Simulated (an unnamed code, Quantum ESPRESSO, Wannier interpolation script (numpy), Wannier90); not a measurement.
**Spin Hall response of AgAu**

How well does AgAu turn a charge current into a spin current?

Calculated with the unnamed code; PBE, plane waves, spinors with spin–orbit coupling; Wannier interpolation.

## (1) The starting structure

It takes space group P-6m2 (No. 187, hexagonal). The conventional cell has a = 2.935 Å, b = 2.935 Å, c = 4.697 Å, α = 90.00°, β = 90.00°, γ = 120.00°. Nearest to Ag lie 6 Au at 2.90 Å and 6 Ag at 2.94 Å. Nearest to Au lie 6 Ag at 2.90 Å and 6 Au at 2.94 Å. Farther neighbours are not listed.

The cell is taken from the Materials Project. The cell comes from a database of computed structures and need not be a phase that has been made.

## (2) Self-consistent run

Without spin–orbit coupling the spin Hall conductivity of a non-magnetic crystal vanishes, so the run uses two-component states. It also sets the energy scale for the windows of the Wannier step. A path through the zone is solved too, as a test for the model.

File input.yaml:

```yaml
crystal:
  lattice:
    - [2.9351665953, 0.0, 0.0]
    - [-1.4675832977, 2.5419288359, 0.0]
    - [0.0, 0.0, 4.69690505]
  atoms:
    - { symbol: Ag, position: [0.0, 0.0, 0.5] }
    - { symbol: Au, position: [0.66666667, 0.33333333, 0.0] }
kpoints:
  mp_grid: { grid: [8, 8, 5] }
  band_path:
    path:
      - [0.0, 0.0, 0.0]
      - [0.5, 0.0, 0.0]
      - [0.3333333333, 0.3333333333, 0.0]
      - [0.0, 0.0, 0.0]
      - [0.0, 0.0, 0.5]
      - [0.5, 0.0, 0.5]
    npoints: 15
scf:
  occupations: { method: fermi_dirac, width: 0.05 }
  n_extra_bands: 16
  max_iter: 120
  lower_state_search: "off"
hamiltonian:
  xc: pbe
  pseudopotentials: { kind: paw_fr, paw: { folder: soft_1 } }
magnetization:
  noncollinear: true
  spin_orbit: true
output:
  write_bands: true
  eigenvalues: true
checkpoint:
  write: ck
```

The run is started by

```bash
$ dft run input.yaml --threads 4 --pin off --max-ram 9216MiB --backend cpu --events-out ev --progress --plain --runs-dir out
```

Numbers of over 12 decimals in the logs are rounded to 6 here.

Log:

```text
scf.n_extra_bands = 16 over 38 filled bands (N_el = 38.0): the run solves 54 bands
Engine: dft, x86_64-unknown-linux-gnu
Pseudopotentials: kind: paw_fr
Pseudopotential: Ag, paw, valence charge 19, recommended cutoff 420 eV (normal), soft_1/Ag.paw
Pseudopotential: Au, paw, valence charge 19, recommended cutoff 420 eV (normal), soft_1/Au.paw
Functional definition: PBE
  parameter kappa = 0.804
  parameter beta = 0.066725
  exchange = pbe_x(kappa = kappa, mu = beta*pi^2/3)
  correlation = pbe_c(beta = beta)
non-collinear run that drives no moment, with spin-orbit: no starting moment large enough to seed its density (crystal.atoms[].spin), no starting occupations that ask for one, no magnetisation constraint and no magnetic field, so the semilocal B_xc is pinned to zero
Crystal: 2 atoms, lattice volume = 35.044 Å³
Basis set: ecut = 420 eV, 687 PW (Γ)
Bands: 54, of which v1, the nominal top of the filled ones, is band 38 counted from 1 (37 counted from 0)
Symmetry: 12 space group operations + 12 with time reversal
Magnetic group: BNS 187.210 (UNI 1440), of the structure as read, at distance tolerance 3.3e-5 Å
k-points: 30 of 320 (time reversal used)
Projection manifold: j_resolved (fully-relativistic pseudo-atomic orbitals)
Non-local potential: Ag, projectors of the file, resolved by j, l = 0: 3, l = 1: 4, l = 2: 4, l = 3: 2
Non-local potential: Au, projectors of the file, resolved by j, l = 0: 3, l = 1: 4, l = 2: 4, l = 3: 2
PAW form: soft (Blöchl's): semilocal exchange-correlation on the pseudo side does not see the compensation charge
PAW one-centre angular grid: Ag, 590 points (default); XC on 96 Gauss nodes
PAW one-centre angular grid: Au, 590 points (default); XC on 64 Gauss nodes
Initial density: superposition of atomic densities (chi_scale 0.1, normalization cell, long waves kept (reshape's long-wave potential 0.01 eV rms))
Initial wavefunctions: pseudopotential atomic-orbital guess
Functional: x = pbe(κ = 0.804, μ = 0.219515), c = pbe(β = 0.066725)
SCF iter   1: F=—  HF=-20785.426428 eV  |F-HF|=—  |Δ(HF+E_count)|=         —  Δρ=1.71e-1  dr2=1.99e1  dr2_m=0.00e0 (ungated)  ethr=3.10e-3  |M|=0.00e0 ∫|m|=0.00e0 μB  |m|>n=0.0e0 m-floor=0.0e0 τ_xc=0.0e0  β_m=0.30  ⟨swp⟩=6.7  Hψ=7485  notcnv=0  defer=110
preconditioner: auto → Kerker (q_TF=auto, 2.765 Å⁻¹)  [metal: Δε(μ)=0.050 eV  Ē_g=14.765 eV  σ=0.050 eV  W_gap=0.24  n_scr=10 (ndim 8)  ℏωp=29.4 eV  f_vac=0.000  D(μ)=1.05/eV (n_scr^D=2)]
spin=Noncollinear: Kerker preconditioning applied to the charge; magnetization (m_x, m_y, m_z) channels mix plain (no charge-response kernel on spin).
SCF iter   2: F=—  HF=-20782.876858 eV  |F-HF|=—  |Δ(HF+E_count)|=    2.55e0  Δρ=8.47e-2  dr2=6.09e0  dr2_m=0.00e0 (ungated)  ethr=3.10e-3  |M|=0.00e0 ∫|m|=0.00e0 μB  |m|>n=0.0e0 m-floor=0.0e0 τ_xc=0.0e0  β_m=0.45  ⟨swp⟩=2.7  Hψ=2713  notcnv=0  defer=276
SCF iter   3: F=—  HF=-20781.816643 eV  |F-HF|=—  |Δ(HF+E_count)|=    1.06e0  Δρ=2.29e-2  dr2=4.16e-1  dr2_m=0.00e0 (ungated)  ethr=3.10e-3  |M|=0.00e0 ∫|m|=0.00e0 μB  |m|>n=0.0e0 m-floor=0.0e0 τ_xc=0.0e0  β_m=0.72  ⟨swp⟩=2.8  Hψ=2564  notcnv=0  defer=296
SCF iter   4: F=—  HF=-20781.733820 eV  |F-HF|=—  |Δ(HF+E_count)|=   8.28e-2  Δρ=6.55e-3  dr2=2.32e-2  dr2_m=0.00e0 (ungated)  ethr=1.10e-3  |M|=0.00e0 ∫|m|=0.00e0 μB  |m|>n=0.0e0 m-floor=0.0e0 τ_xc=0.0e0  β_m=0.81  ⟨swp⟩=3.2  Hψ=3115  notcnv=0  defer=298
SCF iter   5: F=—  HF=-20781.727881 eV  |F-HF|=—  |Δ(HF+E_count)|=   5.94e-3  Δρ=2.47e-3  dr2=5.91e-3  dr2_m=0.00e0 (ungated)  ethr=6.12e-5  |M|=0.00e0 ∫|m|=0.00e0 μB  |m|>n=0.0e0 m-floor=0.0e0 τ_xc=0.0e0  β_m=0.90  ⟨swp⟩=1.9  Hψ=1480  notcnv=0  defer=298
SCF iter   6: F=—  HF=-20781.726607 eV  |F-HF|=—  |Δ(HF+E_count)|=   1.27e-3  Δρ=9.73e-4  dr2=4.31e-4  dr2_m=0.00e0 (ungated)  ethr=1.56e-5  |M|=0.00e0 ∫|m|=0.00e0 μB  |m|>n=0.0e0 m-floor=0.0e0 τ_xc=0.0e0  β_m=0.95  ⟨swp⟩=2.5  Hψ=1991  notcnv=0  defer=298
SCF iter   7: F=—  HF=-20781.726538 eV  |F-HF|=—  |Δ(HF+E_count)|=   6.97e-5  Δρ=2.73e-4  dr2=2.25e-5  dr2_m=0.00e0 (ungated)  ethr=1.13e-6  |M|=0.00e0 ∫|m|=0.00e0 μB  |m|>n=0.0e0 m-floor=0.0e0 τ_xc=0.0e0  β_m=0.87  ⟨swp⟩=2.1  Hψ=1978  notcnv=0  defer=298
SCF iter   8: F=—  HF=-20781.726535 eV  |F-HF|=—  |Δ(HF+E_count)|=   2.82e-6  Δρ=8.57e-5  dr2=2.56e-6  dr2_m=0.00e0 (ungated)  ethr=5.92e-8  |M|=0.00e0 ∫|m|=0.00e0 μB  |m|>n=0.0e0 m-floor=0.0e0 τ_xc=0.0e0  β_m=0.93  ⟨swp⟩=2.0  Hψ=2429  notcnv=0  defer=298
SCF iter   9: F=—  HF=-20781.726535 eV  |F-HF|=—  |Δ(HF+E_count)|=   6.70e-8  Δρ=1.83e-5  dr2=1.71e-7  dr2_m=0.00e0 (ungated)  ethr=6.73e-9  |M|=0.00e0 ∫|m|=0.00e0 μB  |m|>n=0.0e0 m-floor=0.0e0 τ_xc=0.0e0  β_m=0.97  ⟨swp⟩=2.1  Hψ=1909  notcnv=0  defer=298
SCF iter  10: F=-20781.726535 eV  HF=-20781.726535 eV  |F-HF|=1.53e-10  |Δ(HF+E_count)|=   1.18e-8  Δρ=2.96e-6  dr2=2.98e-9  dr2_m=0.00e0 (ungated)  ethr=2.63e-10  |M|=0.00e0 ∫|m|=0.00e0 μB  |m|>n=0.0e0 m-floor=0.0e0 τ_xc=0.0e0  ⟨swp⟩=9.3  Hψ=6565  notcnv=0
SCF 1 converged in 10 iterations: F = -20781.726535 eV  dr2 = 2.98e-9
  greatest PAW one-centre occupation: 1.001 electrons in one spin orbital (limit 2), on the Ag atom at site 0 (counted from 0), in its partial waves of l = 0
NSCF: frozen V_eff on 76 k-points
SCF converged after 10 iterations
Magnetization: |M| = 0.0000 μB,  M = (+0.0000, +0.0000, +0.0000) μB
Absolute magnetization: 0.0000 μB (∫|m|)
  site 0: m = (+0.0000, +0.0000, +0.0000) μB, |m| = 0.0000 μB  (R = 1.19 Å)
  site 1: m = (+0.0000, +0.0000, +0.0000) μB, |m| = 0.0000 μB  (R = 1.19 Å)
Free energy (F): -20781.726535 eV
Harris-Foulkes:  -20781.726535 eV  (|F-HF|=1.53e-10)
Internal energy: -20781.721058 eV  (E = F + TS)
E sigma→0 (E₀):  -20781.723796 eV
Entropy (-TS):   -0.005477 eV (-2.738 meV/atom)
Fermi energy:    18.167867 eV
--- Per-component energies (eV) ---
  E_band       = -473.530094
  E_kinetic    = 1039.460432
  E_local      = -3865.516263  (includes V_loc(G=0)·N_el)
  E_nonlocal   = 125.595410
  E_hartree    = 1789.810571
  E_xc         = -372.461740
  E_vxc        = -460.378503  (∫ρ·V_xc dr)
  E_paw        = -13718.622653  (= ΣΔE_a)
  E_vpaw       = -892.313392  (= ΣTr[D̂ρ^β])
  E_aug_tail   = 0.001697  (compensation charges beyond the density's cutoff)
  E_ewald      = -5779.988513
  E_smearing   = -0.005477  (= −TS)
  E_closure    = -0.000000  (closes the sum)
  Σ components = -20781.726535   (vs F -20781.726535, Δ=0.00e0)
--- Band table (eV; the first three rows and the last of 30) ---
  k-point 0: bands = [... 34 lower, 15.4803, 15.4803, 16.1089, 16.1089, 17.7285, 17.7285, 21.7772, 21.7772, ... 12 higher]
  k-point 1: bands = [... 34 lower, 15.4087, 15.4087, 16.0169, 16.1237, 16.2474, 16.2474, 23.9183, 23.9183, ... 12 higher]
  k-point 2: bands = [... 34 lower, 15.1217, 15.1217, 15.5377, 15.5377, 15.9341, 16.0194, 27.5997, 27.5997, ... 12 higher]
  k-point 29: bands = [... 34 lower, 15.9354, 16.0456, 20.6668, 20.7563, 21.2563, 21.5178, 22.2598, 22.5423, ... 12 higher]
```

Run time: 2.8 s. Hardware: 4 threads of AMD EPYC 9B45 (Zen 5), shared host; peak memory 0.56 GiB; 9.8 s of CPU time.

In the SCF lines HF is the Harris–Foulkes energy and dr2 the Hartree energy of the density residual, in eV; the loop may stop once dr2 is under the threshold and the program's other checks hold. Hψ counts applications of the Hamiltonian.

Numbers from this step:

| Quantity | Value |
| --- | --- |
| Fermi energy | 18.17 eV |

The run, held to time reversal, converged; its Fermi energy lies at 18.17 eV on this program's zero.

## (3) Wannier functions

The dense sums are done on a tight-binding model made from this coarse mesh. The frozen window covers the Fermi energy, where the model has to be best; the outer window reaches high to give the trial orbitals states to project on.

Trial orbitals: Ag 5s, Ag 5p, Ag 4d, Au 6s, Au 6p and Au 5d (36 spinor functions). The windows are counted from the Fermi energy of the run before: outer to 36.9 eV above it, frozen to 3.0 eV.

input.yaml, the sections that differ from step 2:

```yaml
kpoints:
  mp_grid: { grid: [8, 8, 5] }
checkpoint:
  read: ck
output:
  wannier:
    kmesh: [5, 5, 3]
    projections:
      - { species: Ag, l: s, shell: 5 }
      - { species: Ag, l: p, shell: 5 }
      - { species: Ag, l: d, shell: 4 }
      - { species: Au, l: s, shell: 6 }
      - { species: Au, l: p, shell: 6 }
      - { species: Au, l: d, shell: 5 }
    seedname: w
    disentanglement: { window: [9.35, 55.05], frozen_window: [9.35, 21.17] }
# crystal, scf, hamiltonian, magnetization: as in step 2
```

Log:

```text
Ag: the file doesn't list 5p, so it is added from the neutral free atom; the dataset's partial waves leave at most 1.5e-3 of an orbital's norm unspanned inside its sphere
Au: the file doesn't list 6p, so it is added from the neutral free atom; the dataset's partial waves leave at most 6.7e-3 of an orbital's norm unspanned inside its sphere
[...]
Crystal: 2 atoms, lattice volume = 35.044 Å³
Basis set: ecut = 420 eV, 687 PW (Γ)
Bands: 54, of which v1, the nominal top of the filled ones, is band 38 counted from 1 (37 counted from 0)
[... 1 set-up line left out ...]
[...]
k-points: 30 of 320 (time reversal used)
Projection manifold: j_resolved (fully-relativistic pseudo-atomic orbitals)
[...]
Stability of the state it starts from, as read at its close in the noncollinear treatment: not read negative (Ritz values of 1 − χ₀K, real part plus size of imaginary part, from 0.95 to 1.2, by its mixing steps under the symmetry group of the SCF that read it)
[...]
iter 1 solved again at ethr=2.75e-6 eV; its pass at ethr=3.10e-3 eV (dr2=1.04e-3 eV) is discarded
SCF iter   1: F=—  HF=-20781.726534 eV  |F-HF|=—  |Δ(HF+E_count)|=         —  Δρ=3.03e-6  dr2=2.84e-9  dr2_m=0.00e0 (ungated)  ethr=2.75e-6  |M|=0.00e0 ∫|m|=0.00e0 μB  |m|>n=0.0e0 m-floor=0.0e0 τ_xc=0.0e0  β_m=0.30  ⟨swp⟩=3.1  Hψ=10564  notcnv=0
eigensolver tolerance schedule: the retry pair's looser diagonalisation over-reported the residual by 367296.50 of it (diagonalisation noise at an unbounded share of the residual, at the tolerance the schedule requests for it); recorded, not acted on — ethr = c·dr2/N_el stays at c = 1.0e-1
[...]
SCF iter   2: F=—  HF=-20781.726535 eV  |F-HF|=—  |Δ(HF+E_count)|=   1.21e-6  Δρ=1.99e-6  dr2=1.29e-9  dr2_m=0.00e0 (ungated)  ethr=7.49e-12  |M|=0.00e0 ∫|m|=0.00e0 μB  |m|>n=0.0e0 m-floor=0.0e0 τ_xc=0.0e0  β_m=0.59  ⟨swp⟩=6.9  Hψ=6670  notcnv=0
SCF iter   3: F=-20781.726535 eV  HF=-20781.726535 eV  |F-HF|=2.47e-10  |Δ(HF+E_count)|=  3.46e-10  Δρ=9.17e-7  dr2=3.47e-10  dr2_m=0.00e0 (ungated)  ethr=3.39e-12  |M|=0.00e0 ∫|m|=0.00e0 μB  |m|>n=0.0e0 m-floor=0.0e0 τ_xc=0.0e0  ⟨swp⟩=1.0  Hψ=4111  notcnv=0
SCF 1 converged in 3 iterations: F = -20781.726535 eV  dr2 = 3.47e-10
[...]
NSCF: frozen V_eff on 14 k-points
the Wannier pass solved 14 of the 75 points of its mesh, and has the states at the others by symmetry: states obtained by the crystal's operations at points that were solved too leave a residual of 5.45e-13 eV (read by the count's bands and the next), within 8.33e-6 eV
[...]
SCF converged after 3 iterations
Magnetization: |M| = 0.0000 μB,  M = (+0.0000, +0.0000, +0.0000) μB
Absolute magnetization: 0.0000 μB (∫|m|)
  site 0: m = (+0.0000, +0.0000, +0.0000) μB, |m| = 0.0000 μB  (R = 1.19 Å)
  site 1: m = (+0.0000, +0.0000, +0.0000) μB, |m| = 0.0000 μB  (R = 1.19 Å)
Free energy (F): -20781.726535 eV
[...]
Internal energy: -20781.721058 eV  (E = F + TS)
E sigma→0 (E₀):  -20781.723796 eV
Entropy (-TS):   -0.005477 eV (-2.738 meV/atom)
Fermi energy:    18.167874 eV
[...]
--- Band table (eV; the first three rows and the last of 30) ---
  k-point 0: bands = [... 34 lower, 15.4803, 15.4803, 16.1089, 16.1089, 17.7285, 17.7285, 21.7772, 21.7772, ... 12 higher]
  k-point 1: bands = [... 34 lower, 15.4087, 15.4087, 16.0169, 16.1238, 16.2474, 16.2474, 23.9183, 23.9183, ... 12 higher]
  k-point 2: bands = [... 34 lower, 15.1217, 15.1217, 15.5377, 15.5377, 15.9341, 16.0194, 27.5997, 27.5997, ... 12 higher]
  k-point 29: bands = [... 34 lower, 15.9354, 16.0456, 20.6668, 20.7563, 21.2563, 21.5178, 22.2598, 22.5423, ... 12 higher]
```

Elapsed: 7.8 s, on 4 threads; peak memory 0.78 GiB; 22 s of CPU time.

The run wrote the overlaps, projections and energies for the next step.

## (4) Berry-phase sums

Now the model is summed over the zone. Several meshes show the convergence; the finer ones use the symmetry of the state to skip equivalent points.

A script picks the subspace from the projections, lowers the spread by a short descent, and takes spin and orbital operators from the orthonormalised projections. Pairs of states closer than 0.02 eV are damped in the spin and orbital sums (the key broadening serves the optics alone). Meshes are rounded to multiples of the Wannier mesh, and the results are averaged over the point group, which imposes its zeros and equalities. The tops of the windows are set anew from the energies on the Wannier mesh. The key l_leaves_out drops the listed p shells from the orbital operator. 

File berry.in:

```
seed = w
model = projections
fermi_energy = 18.16787
temperature = 300
threads = 4
electrons = 22
meshes = 30 30 18  65 65 39  95 95 57
reduce_mesh = true
outer_window = 9.35 54.26
frozen_window = 9.35 21.17
subspace_iterations = 15
spread_steps = 150
start = atomic
l_leaves_out = 2 5  # p shells of the metals
broadening = 0.2
plane = -0.5 -0.0 -0.5  1 0 0  0 0 1
plane_points = 61
node_window = 0.2
node_mesh = 14
bands_file = bands.tsv
path = 0 0 0  0.5 -0 0  0.33333333 0.33333333 0  0 0 0  0 0 0.5  0.5 -0 0.5
check_window = 1.5
```

The run is started by

```bash
$ python berry.py berry.in
```

Log:

```text
Wannier interpolation of Berry-phase quantities

 bands 86, functions 36, k-points 75 (5 5 3), neighbours 8
 states in the outer window: 64 to 68; frozen: 22 to 24
 subspace: Omega_I = 27.0340 A^2 after 15 iterations; least singular value of the projections 9.00e-02; spread descent 150 steps; share on the trial orbitals 0.9914
 total spread 34.8696 A^2
   n      centre (A)                     spread (A^2)
   1    0.2582   -0.5006    2.5991     1.0409
   2   -0.2566   -0.5020    2.1288     1.0260
   3    0.0759   -0.3326    1.8972     1.0132
   4   -0.0449   -0.3222    2.7991     1.0114
   5   -0.6384   -0.3032    2.4562     1.0927
   6    0.6415   -0.2993    2.2306     1.1013
[...]
sums are averaged over 24 operations of the point group (12 with time reversal)
 Fermi level of the model for 22 electrons at 300 K: 18.1979 eV (+30 meV from the typed one)

 bands on the path within 1.5 eV of the Fermi level: miss against the run's own, r.m.s. 53.5 meV, largest 153 meV (196 levels)
 model ready after 18 s

 anomalous Hall conductivity at the Fermi level (S/cm)
   mesh            T = 0: yz          zx          xy    |  T: yz          zx          xy       seconds   points summed
   30   30   18          0.0         0.0         0.0  |         0.0         0.0         0.0      11.7     16200
   65   65   39          0.0         0.0         0.0  |         0.0         0.0         0.0       8.3     11025
   95   95   57          0.0         0.0         0.0  |         0.0         0.0         0.0      16.8     30000
 mesh 30 30 18: spin Hall z:xy x:yz y:zx     285.1     496.4     231.8; orbital     -15.9    -186.8     -80.5; Nernst   0.000   0.000   0.000
 mesh 65 65 39: spin Hall z:xy x:yz y:zx     279.8     484.0     234.0; orbital     -12.1    -188.2     -80.0; Nernst   0.000   0.000   0.000
 mesh 95 95 57: spin Hall z:xy x:yz y:zx     281.6     491.4     226.9; orbital     -12.4    -187.4     -79.9; Nernst   0.000   0.000   0.000
 largest part removed by the averaging on the shifted mesh 30 30 18 (noise of model and mesh): ahc 10, shc 49, ohc 6

 at the Fermi level, T = 300 K: states below 22.001, density of states 0.606 /eV a cell
[...]
plasma energies xx yy zz (eV):    8.472    8.472    7.850
[...]
spin Hall conductivity ((hbar/e) S/cm); rows current, columns field
   x         0.0        0.0        0.0
             0.0        0.0      491.4
             0.0     -226.9        0.0
   y         0.0        0.0     -491.4
             0.0        0.0        0.0
           226.9        0.0        0.0
   z         0.0      281.6        0.0
          -281.6        0.0        0.0
             0.0        0.0        0.0
 orbital (atom-centred) Hall conductivity ((hbar/e) S/cm); rows current, columns field
   x         0.0        0.0        0.0
             0.0        0.0     -187.4
             0.0       79.9        0.0
   y         0.0        0.0      187.4
             0.0        0.0        0.0
           -79.9        0.0        0.0
   z         0.0      -12.4        0.0
            12.4        0.0        0.0
             0.0        0.0        0.0
[...]
curvature map on 61 x 61 points: largest |Omega| x y z (A^2)        6.1        8.6        1.8

 touching points of neighbouring bands within 0.2 eV: 0 found (1 s; the search isn't exhaustive)
    k (fractional)              lower band  E-EF (eV)  Chern number

 done after 58 s
```

Run time: 58 s. Hardware: 4 threads; peak memory 0.39 GiB.

The model misses the run's bands near the Fermi energy by more than 50 meV r.m.s. or 400 meV, so its sums are not taken as properties.

This step gave:

```yaml
least_singular_value_of_the_projections: 0.09002
miss_along_the_path_near_the_fermi_energy_r_m_s: 0.05351 eV
miss_along_the_path_near_the_fermi_energy_largest: 0.1531 eV
```

## (5) Summary of results

* Hall conductivities: none obtained

What this shows: No Hall value is taken from this chain: the model missed its limits, as told above.

[Logs and program files are shortened in this print: banners, set-up blocks, solver, clock and traceback lines can be left out without a mark of their own.]

[Logs are printed without paths, hosts, clocks, repeated set-up lines and the standing remarks that a program may print on its own settings, such as how far it seeks lower states.]

[Hosts, paths, dates, database ids (printed as entryN), source tags and the programs' standing remarks are cut or masked in the printed files.]

[Where a cell is said to come from a database of computed structures, the database is the Materials Project.]

[Lattice constants of own cells that a recipe calls measured were typed without a cited source.]

[This study's Quantum ESPRESSO runs used version 7.5.]
